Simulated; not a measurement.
# G0W0 on several functionals: PPbS3 (P2_1/c)

One-shot GW is not self-consistent; how far does the start matter for PPbS3 (P2_1/c)?

Program: an electronic-structure code. Level of theory: G0W0 on several functionals, plane waves, PAW. Results are calculated unless marked as measured.

In doubt: masses and optical values from hybrid runs of this build are listed as unsure (steps 3, 4), which bears on the screening that GW takes from such a start.

## 1. The structure

It takes space group P2_1/c (No. 14, monoclinic). Conventional cell: a = 6.720 Å, b = 7.542 Å, c = 11.402 Å, α = 90.00°, β = 124.42°, γ = 90.00°. P has 3 S at 2.02 to 2.03 Å and 1 P at 2.23 Å nearest. Pb has 8 S at 3.01 to 3.22 Å nearest. S has 1 P at 2.02 Å and 3 Pb at 3.13 to 3.22 Å nearest. Nearest to S lie 1 P at 2.03 Å and 3 Pb at 3.05 to 3.19 Å. S has 1 P at 2.02 Å and 2 Pb at 3.01 to 3.04 Å nearest. Farther neighbours and most contacts between anions are not listed.

The cell and positions are those that the Materials Project relaxed with its own functionals (PBE, PBE+U or r2SCAN), kept fixed. Spin-orbit coupling is left out unless a step names it. The default PAW set here is soft_2. Its files were made with PBE.

## 2. G0W0 on LDA

Now the one-shot GW correction: screening in the RPA, then the self-energy of the levels asked for.

This step: G0W0 on LDA, plane waves, PAW.

File input.yaml:

```yaml
crystal:
  lattice:
    - [6.7201288317, 0.0, 0.0]
    - [0.0, 7.54168117, 0.0]
    - [-6.4445218151, 0.0, 9.405765524]
  atoms:
    - { symbol: P, position: [0.37214592, 0.39146235, 0.93454498] }
    - { symbol: P, position: [0.37214592, 0.10853765, 0.43454498] }
    - { symbol: P, position: [0.62785408, 0.60853765, 0.06545502] }
    - { symbol: P, position: [0.62785408, 0.89146235, 0.56545502] }
    - { symbol: Pb, position: [0.28345885, 0.87921129, 0.74889523] }
    - { symbol: Pb, position: [0.71654115, 0.37921129, 0.75110477] }
    - { symbol: Pb, position: [0.71654115, 0.12078871, 0.25110477] }
    - { symbol: Pb, position: [0.28345885, 0.62078871, 0.24889523] }
    - { symbol: S, position: [0.77680233, 0.80977658, 0.46243223] }
    - { symbol: S, position: [0.41051231, 0.79992893, 0.05934958] }
    - { symbol: S, position: [0.41051231, 0.70007107, 0.55934958] }
    - { symbol: S, position: [0.22319767, 0.30977658, 0.03756777] }
    - { symbol: S, position: [0.1348319, 0.49586517, 0.74069272] }
    - { symbol: S, position: [0.1348319, 0.00413483, 0.24069272] }
    - { symbol: S, position: [0.58948769, 0.20007107, 0.94065042] }
    - { symbol: S, position: [0.22319767, 0.19022342, 0.53756777] }
    - { symbol: S, position: [0.8651681, 0.50413483, 0.25930728] }
    - { symbol: S, position: [0.58948769, 0.29992893, 0.44065042] }
    - { symbol: S, position: [0.8651681, 0.99586517, 0.75930728] }
    - { symbol: S, position: [0.77680233, 0.69022342, 0.96243223] }
kpoints:
  mp_grid: { grid: [2, 2, 2] }
hamiltonian:
  xc: lda
scf:
  occupations: { method: fixed }
gw:
  n_empty_bands: 429
  ecut_chi: 54
  qp_bands: [v4, c4]
  qp_kpoints: band_edges
  screening: { model: contour_deformation }
```

Launch:

```console
$ dft run input.yaml --threads 24 --pin off --max-ram 82944MiB --backend cuda --events-out ev --progress --plain --runs-dir out --devices 1 --max-vram 78GiB
```

Numbers of over 12 decimals in the logs are rounded to 6 here.

Output:

```text
GPUs: using 1 of 1 available (devices: 1).
Engine: dft, aarch64-unknown-linux-gnu
Pseudopotentials: kind: paw
Pseudopotential: P, paw, valence charge 5, recommended cutoff 420 eV (normal), P.paw
Pseudopotential: Pb, paw, valence charge 14, recommended cutoff 420 eV (normal), Pb.paw
Pseudopotential: S, paw, valence charge 6, recommended cutoff 420 eV (normal), S.paw
Functional definition: SPW92
  exchange = slater_x
  correlation = pw_c
[...]
Crystal: 20 atoms, lattice volume = 476.694 Å³
Basis set: ecut = 420 eV, 9317 PW (Γ)
Bands: 94, of which v1, the nominal top of the filled ones, is band 74 counted from 1 (73 counted from 0)
Symmetry: 4 space group operations
Space group: P21/c (ITA 14), of the structure as read, at distance tolerance 7.8e-5 Å
k-points: 8
Non-local potential: P, projectors of the file, l = 0: 2, l = 1: 2, l = 2: 2
Non-local potential: Pb, projectors of the file, l = 0: 2, l = 1: 2, l = 2: 2, l = 3: 2
Non-local potential: S, projectors of the file, l = 0: 2, l = 1: 2, l = 2: 2
PAW form: soft (Blöchl's): semilocal exchange-correlation on the pseudo side does not see the compensation charge
PAW frozen core: P, regenerated for the run's functional, and the local potential with it (the file was generated under x = pbe(κ = 0.804, μ = 0.219515), c = pbe(β = 0.066725))
PAW frozen core: Pb, regenerated for the run's functional, and the local potential with it (the file was generated under x = pbe(κ = 0.804, μ = 0.219515), c = pbe(β = 0.066725))
PAW frozen core: S, regenerated for the run's functional, and the local potential with it (the file was generated under x = pbe(κ = 0.804, μ = 0.219515), c = pbe(β = 0.066725))
PAW one-centre angular grid: P, 110 points (default); XC on 64 Gauss nodes
PAW one-centre angular grid: Pb, 590 points (default); XC on 64 Gauss nodes
PAW one-centre angular grid: S, 110 points (default); XC on 64 Gauss nodes
Initial density: superposition of atomic densities (neutral atoms: chi_scale 0, normalization atom), corrected by the library's trained network
Initial wavefunctions: pseudopotential atomic-orbital guess
[...]
Functional: x = slater, c = lda
SCF iter   1: F=—  HF=-59756.075999 eV  |F-HF|=—  |Δ(HF+E_count)|=         —  Δρ=5.93e-3  dr2=2.03e-1  ethr=1.77e-3  ⟨swp⟩=5.9  Hψ=2982  notcnv=0  defer=138
preconditioner: auto → Resta (q_TF=auto, 2.245 Å⁻¹)  ε∞=3.9  [insulator: Δε(μ)=2.178 eV  Ē_g=12.117 eV  n_scr=94 (ndim 8)  ℏωp=20.7 eV  f_vac=0.012  ε∞_Penn≈3.9]
SCF iter   2: F=—  HF=-59756.016216 eV  |F-HF|=—  |Δ(HF+E_count)|=   5.98e-2  Δρ=2.85e-3  dr2=3.39e-2  ethr=1.37e-4  ⟨swp⟩=2.1  Hψ=1174  notcnv=0  defer=144
SCF iter   3: F=—  HF=-59756.006671 eV  |F-HF|=—  |Δ(HF+E_count)|=   9.54e-3  Δρ=7.94e-4  dr2=3.46e-3  ethr=2.29e-5  ⟨swp⟩=3.6  Hψ=1197  notcnv=0  defer=144
SCF iter   4: F=—  HF=-59756.005994 eV  |F-HF|=—  |Δ(HF+E_count)|=   6.77e-4  Δρ=1.95e-4  dr2=2.37e-4  ethr=2.34e-6  ⟨swp⟩=2.2  Hψ=1019  notcnv=0  defer=144
SCF iter   5: F=—  HF=-59756.006010 eV  |F-HF|=—  |Δ(HF+E_count)|=   1.61e-5  Δρ=5.31e-5  dr2=2.52e-5  ethr=1.60e-7  ⟨swp⟩=2.9  Hψ=1406  notcnv=0  defer=144
SCF iter   6: F=—  HF=-59756.006010 eV  |F-HF|=—  |Δ(HF+E_count)|=   1.81e-8  Δρ=1.77e-5  dr2=2.42e-6  ethr=1.70e-8  ⟨swp⟩=2.0  Hψ=955  notcnv=0  defer=144
SCF iter   7: F=-59756.006011 eV  HF=-59756.006011 eV  |F-HF|=1.85e-8  |Δ(HF+E_count)|=   7.67e-7  Δρ=3.26e-6  dr2=8.24e-8  ethr=6.76e-11  ⟨swp⟩=12.9  Hψ=4633  notcnv=0
SCF 1 converged in 7 iterations: F = -59756.006011 eV  dr2 = 8.24e-8
  greatest PAW one-centre occupation: 0.982 electrons in one spin orbital (limit 2), on the Pb atom at site 7 (counted from 0), in its partial waves of l = 2
[...]
NSCF: frozen V_eff on 8 k-points
the band table was solved once the SCF had ended and its energy, with any forces and stress, was formed, with the checks that follow a solve (2992 applications of the Hamiltonian). They found nothing against the state; the energy, forces and stress were not computed again (output.eigenvalues in the input reference)
[...]
NSCF: frozen V_eff on 8 k-points
G₀W₀ screening: q 1/8
[... further progress lines ...]
[...]
NSCF: frozen V_eff on 1 k-points
[...]
SCF converged after 7 iterations
[...]
0    78      8.2430    -8.8243    -3.6741   -13.3831  0.7767     9.1406     9.1276  root
     1    71      4.9979   -17.7639     2.4705   -15.2230  0.7425     4.9274     4.9275  root
     1    72      4.9979   -17.7639     2.4705   -15.2230  0.7425     4.9274     4.9275  root
     1    73      5.1339   -17.7427     2.3810   -15.3188  0.7443     5.0911     5.0911  root
     1    74      5.1339   -17.7427     2.3810   -15.3188  0.7443     5.0911     5.0911  root
     1    75      8.0417    -8.6395    -3.5506   -13.0552  0.7788     8.9188     8.9067  root
     1    76      8.0417    -8.6395    -3.5506   -13.0552  0.7788     8.9188     8.9067  root
     1    77      8.2289    -8.9650    -3.6588   -13.5201  0.7757     9.1385     9.1251  root
     1    78      8.2289    -8.9650    -3.6588   -13.5201  0.7757     9.1385     9.1251  root
     2    71      4.9766   -17.6171     2.3344   -15.2428  0.7455     4.9367     4.9367  root
     2    72      4.9766   -17.6171     2.3344   -15.2428  0.7455     4.9367     4.9367  root
     2    73      5.2048   -17.5510     2.1670   -15.3940  0.7500     5.2149     5.2149  root
     2    74      5.2048   -17.5510     2.1670   -15.3940  0.7500     5.2149     5.2149  root
     2    75      7.8489    -8.4440    -3.4728   -12.7361  0.7820     8.6784     8.6681  root
     2    76      7.8489    -8.4440    -3.4728   -12.7361  0.7820     8.6784     8.6681  root
     2    77      8.3888    -9.3173    -3.7092   -13.9486  0.7722     9.3261     9.3107  root
     2    78      8.3888    -9.3173    -3.7092   -13.9486  0.7722     9.3261     9.3107  root
     3    71      4.9579   -17.7665     2.5023   -15.1943  0.7415     4.8880     4.8881  root
     3    72      4.9579   -17.7665     2.5023   -15.1943  0.7415     4.8880     4.8881  root
     3    73      5.1696   -17.5753     2.2661   -15.2908  0.7478     5.1511     5.1511  root
     3    74      5.1696   -17.5753     2.2661   -15.2908  0.7478     5.1511     5.1511  root
     3    75      8.0747    -8.8175    -3.6280   -13.3160  0.7774     8.9575     8.9452  root
     3    76      8.0747    -8.8175    -3.6280   -13.3160  0.7774     8.9575     8.9452  root
     3    77      8.1105    -8.7606    -3.4766   -13.0639  0.7779     8.9480     8.9372  root
[...]
7    71      4.9081   -17.5603     2.3930   -15.1225  0.7430     4.8633     4.8634  root
     7    72      4.9081   -17.5603     2.3930   -15.1225  0.7430     4.8633     4.8634  root
     7    73      5.1813   -17.4926     2.2203   -15.2578  0.7493     5.1667     5.1667  root
     7    74      5.1813   -17.4926     2.2203   -15.2578  0.7493     5.1667     5.1667  root
     7    75      8.0922    -8.9323    -3.4413   -13.1953  0.7778     8.9249     8.9138  root
     7    76      8.0922    -8.9323    -3.4413   -13.1953  0.7778     8.9249     8.9138  root
     7    77      8.4362    -8.3660    -3.6521   -12.8492  0.7764     9.2793     9.2672  root
     7    78      8.4362    -8.3660    -3.6521   -12.8492  0.7764     9.2793     9.2672  root
```

The job ended after 6.7 s (1 × NVIDIA GB200 (shared by 2 runs) with 24 threads of Arm Neoverse V2, shared host; peak memory 2.4 GiB; 20 s of CPU time).

This step gave:

```yaml
bands_summed: 503
rpa_eps_infinity_on_this_mesh_eigenvalues: 7.638, 7.951, 8.192
plane_waves_in_the_screening_matrix: 423
q_points_in_the_mesh: 8
g0w0_gap_on_the_mesh: 3.036 eV
k_of_the_valence_top: 0, -0.5, 0
k_of_the_conduction_bottom: -0.5, 0, 0
starting_gap_on_the_mesh: 2.249 eV
z_at_the_valence_top: 0.7500
z_at_the_conduction_bottom: 0.7809
least_direct_g0w0_gap_on_the_computed_points: 3.064 eV
```

The gap on the mesh goes from 2.25 eV to 3.04 eV, a correction of +0.79 eV. Between the two edge states, bare exchange in place of the xc potential would open the gap by 6.22 eV, and correlation takes back 5.43 eV.

## 3. G0W0 on HSE06

The same correction from a different start measures what one shot leaves open.

This step: G0W0 on HSE06, plane waves, PAW.

input.yaml: that of step 2 with these lines changed.

```diff
@@ -29,3 +29,3 @@
 hamiltonian:
-  xc: lda
+  xc: hse06
 scf:
```

Output:

```text
GPUs: using 1 of 1 available (devices: 1).
[...]
davidson cushion auto → on  (no smearing: the cushion is to keep the highest requested band from converging to the state above it; pin scf.eigensolver.cushion to override)
[...]
Crystal: 20 atoms, lattice volume = 476.694 Å³
Basis set: ecut = 420 eV, 9317 PW (Γ)
Bands: 94, of which v1, the nominal top of the filled ones, is band 74 counted from 1 (73 counted from 0)
[... 1 set-up line as in the run before ...]
[...]
k-points: 8
[...]
SCF iter   1: F=—  HF=-61481.724215 eV  |F-HF|=—  |Δ(HF+E_count)|=         —  Δρ=1.58e-3  dr2=1.10e-2  ethr=1.77e-3  ⟨swp⟩=9.2  Hψ=3763  notcnv=0
[...]
SCF iter   2: F=—  HF=-61481.722343 eV  |F-HF|=—  |Δ(HF+E_count)|=   1.87e-3  Δρ=7.90e-4  dr2=2.53e-3  ethr=7.41e-6  ⟨swp⟩=5.0  Hψ=2730  notcnv=0
[...]
SCF iter   4: F=-61481.723991 eV  HF=-61481.724051 eV  |F-HF|=6.04e-5  |Δ(HF+E_count)|=   6.04e-4  Δρ=1.39e-4  dr2=1.81e-4  ethr=6.73e-7  ⟨swp⟩=4.0  Hψ=2085  notcnv=0
SCF 1 stopped early in 4 iterations: F = -61481.723991 eV  dr2 = 1.81e-4
[...]
Exchange kernel: α = 0.2500, screened, ω = 0.2079 Å⁻¹, Wigner–Seitz truncation, v(0) = 1026.9398 eV·Å³, q-mesh 2×2×2, nearest image of the exchange supercell L = 13.44 Å, pair-density grid 27×36×48, without the augmentation charges, whose exchange is taken in its separable form by FFT convolution over the k-point mesh (sized by the pseudopotential files, 40×54×72 at the most), smooth part of the exact exchange by density-matrix convolution in up to 7.48 GiB of GPU memory as planned if the GPU has room (build and FFT work areas not counted)
Frozen-core exchange: fock
[...]
hybrid outer 1: dexx = +5.561e-2 eV, tail = 7.98e-5 eV
[...]
SCF 3 converged in 3 iterations: F = -61504.616222 eV  dr2 = 6.40e-8
[...]
hybrid outer 2: dexx = +1.524e-6 eV, tail = 1.48e-7 eV, Δε = 2.44e-3 eV (about 1.36e-4 eV left of the loop's levels)
[...]
0    78      8.9625    -8.4021    -3.4673   -12.3562  0.8063     9.4519     9.4493  root
     1    71      4.6177   -17.9076     2.3171   -15.7612  0.7780     4.7882     4.7885  root
     1    72      4.6177   -17.9076     2.3171   -15.7612  0.7780     4.7882     4.7885  root
     1    73      4.7858   -17.8620     2.2232   -15.8152  0.7796     4.9618     4.9622  root
     1    74      4.7858   -17.8620     2.2232   -15.8152  0.7796     4.9618     4.9622  root
     1    75      8.7213    -8.2199    -3.3555   -12.0555  0.8082     9.2040     9.2015  root
     1    76      8.7213    -8.2199    -3.3555   -12.0555  0.8082     9.2040     9.2015  root
     1    77      8.9548    -8.5171    -3.4335   -12.4459  0.8059     9.4528     9.4501  root
[...]
7    75      8.7598    -8.4120    -3.2783   -12.1384  0.8079     9.2102     9.2080  root
     7    76      8.7598    -8.4120    -3.2783   -12.1384  0.8079     9.2102     9.2080  root
     7    77      9.1457    -7.8649    -3.4288   -11.7269  0.8067     9.5811     9.5789  root
     7    78      9.1457    -7.8649    -3.4288   -11.7269  0.8067     9.5811     9.5789  root
```

Elapsed: 37 s, on 1 × NVIDIA GB200 (shared by 2 runs) with 24 threads; peak memory 3.1 GiB; 2.8 min of CPU time.

Numbers from this step:

* bands summed: 503
* RPA ε∞ on this mesh (eigenvalues): 5.618, 5.833, 5.948
* plane waves in the screening matrix: 423
* q-points in the mesh: 8
* G0W0 gap on the mesh: 3.425 eV
* k of the valence top: 0, -0.5, 0
* k of the conduction bottom: -0.5, 0, 0
* starting gap on the mesh: 3.165 eV
* Z at the valence top: 0.7857
* Z at the conduction bottom: 0.8110
* least direct G0W0 gap on the computed points: 3.462 eV

Against the run with 2×2×2 mesh, 429 empty bands, screening to 54 eV on LDA, the gap moves by +0.39 eV, while the start moved by +0.92 eV.

## 4. G0W0 on PBE0

This step: G0W0 on PBE0, plane waves, PAW.

input.yaml: that of step 3 with these lines changed.

```diff
@@ -29,3 +29,3 @@
 hamiltonian:
-  xc: hse06
+  xc: pbe0
 scf:
```

Output:

```text
GPUs: using 1 of 1 available (devices: 1).
[...]
Crystal: 20 atoms, lattice volume = 476.694 Å³
Basis set: ecut = 420 eV, 9317 PW (Γ)
Bands: 94, of which v1, the nominal top of the filled ones, is band 74 counted from 1 (73 counted from 0)
[... 1 set-up line as in the run before ...]
[...]
k-points: 8
[...]
1    75      9.0550    -8.1941    -3.2569   -11.6995  0.8213     9.3040     9.3034  root
     1    76      9.0550    -8.1941    -3.2569   -11.6995  0.8213     9.3040     9.3034  root
     1    77      9.2927    -8.4875    -3.3291   -12.0794  0.8192     9.5561     9.5555  root
[...]
7    75      9.0900    -8.3656    -3.1834   -11.7638  0.8213     9.3052     9.3048  root
     7    76      9.0900    -8.3656    -3.1834   -11.7638  0.8213     9.3052     9.3048  root
     7    77      9.4839    -7.8342    -3.3245   -11.3574  0.8202     9.6830     9.6826  root
     7    78      9.4839    -7.8342    -3.3245   -11.3574  0.8202     9.6830     9.6826  root
```

Run time: 46 s. Hardware: 1 × NVIDIA GB200 (shared by 2 runs) with 24 threads; peak memory 3 GiB.

This step gave:

```yaml
bands_summed: 503
rpa_eps_infinity_on_this_mesh_eigenvalues: 5.088, 5.269, 5.368
plane_waves_in_the_screening_matrix: 423
g0w0_gap_on_the_mesh: 3.610 eV
k_of_the_valence_top: 0, -0.5, 0
k_of_the_conduction_bottom: -0.5, 0, 0
starting_gap_on_the_mesh: 3.847 eV
least_direct_g0w0_gap_on_the_computed_points: 3.646 eV
```

Against the run with 2×2×2 mesh, 429 empty bands, screening to 54 eV on HSE06, the gap moves by +0.19 eV, while the start moved by +0.68 eV.

## 5. Side by side

All on the 2×2×2 mesh with 429 empty bands and screening to 54 eV. Times are wall times on 1 × NVIDIA GB200 (shared by 2 runs) with 24 threads of Arm Neoverse V2, shared host, good to a factor of about two.

```csv
start,starting gap (eV),shift (eV),G0W0 gap (eV),RPA ε∞ (harmonic mean),"Z (valence, conduction)",time
LDA,2.25,+0.79,3.04,7.92,"0.75, 0.78",6.7 s
HSE06,3.16,+0.26,3.42,5.80,"0.79, 0.81",37 s
PBE0,3.85,−0.24,3.61,5.24,"0.80, 0.82",46 s
```

The parts of the quasiparticle energy at the two band edges (eV; QP = start + Σx + Σc − Vxc):

```csv
run,edge,start,Σx,Σc,Vxc,Z,QP
LDA,valence top,5.20,-17.55,2.17,-15.39,0.75,5.21
LDA,conduction bottom,7.45,-8.76,-3.27,-12.83,0.78,8.25
HSE06,valence top,4.91,-17.65,1.99,-15.85,0.79,5.10
HSE06,conduction bottom,8.08,-8.22,-3.14,-11.81,0.81,8.53
PBE0,valence top,4.55,-17.66,1.89,-16.23,0.80,5.01
PBE0,conduction bottom,8.40,-8.17,-3.06,-11.45,0.82,8.62
```

For a hybrid start, Vxc holds its share of exact exchange.

## 6. Outcome

```json
{
  "G0W0@LDA": "3.04 eV (start 2.25 eV)",
  "G0W0@HSE06": "3.42 eV (start 3.16 eV)",
  "G0W0@PBE0": "3.61 eV (start 3.85 eV)",
  "known limits": "not at the basis limit; no spin-orbit coupling; coarse k mesh"
}
```

**Reading.** The starting gaps span 1.60 eV and the G0W0 gaps 0.57 eV. Between LDA and PBE0, 0.57 eV of the 1.60 eV survives, 36 %. PBE0 screens less than LDA (ε∞ 5.24 against 7.92). Of the 0.57 eV by which its G0W0 gap is higher, the correlation part gives +0.49 eV, and exchange with the one-particle terms, which follow the orbitals, +0.09 eV. On PBE0 the correction is negative: that start lies above its own G0W0 value. The smallest correction, −0.24 eV, is on PBE0, the start nearest to reproducing itself, though another is as near within the errors. Bands and cutoff are finite, so the gap is not at the basis limit. The miss can reach some tenths of an eV and take either sign; the mesh is an error of its own. The 2×2×2 mesh is coarse for this cell (its supercell is 13 Å along the shortest edge). The RPA ε∞ on it, from the LDA start, is 7.64, 7.95 and 8.19; such meshes misread the long-range screening, most where the gap is narrow. The program warns that the mesh is coarse for exact exchange, which bears on the hybrid start's gap. Where an edge is built on 6p states of lead, bismuth or thallium, scalar-relativistic gaps usually stand too wide, by a few tenths to over one eV. The many-body steps are scalar-relativistic: spin-orbit coupling is not in them.

[Paths, hosts, dates, memory and timing lines, banners, echoed tables and standing remarks are left out of the program output.]

[Logs are printed without paths, hosts, clocks, repeated set-up lines and the standing remarks that a program may print on its own settings, such as how far it seeks lower states.]

[Runs of the session that timed out or met a known fault of the program may be left out.]

[Cells called generated may have been cut or substituted from an entry of the Crystallography Open Database or the Materials Project.]

[Hosts, paths, dates, database ids (printed as entryN), source tags and the programs' standing remarks are cut or masked in the printed files.]
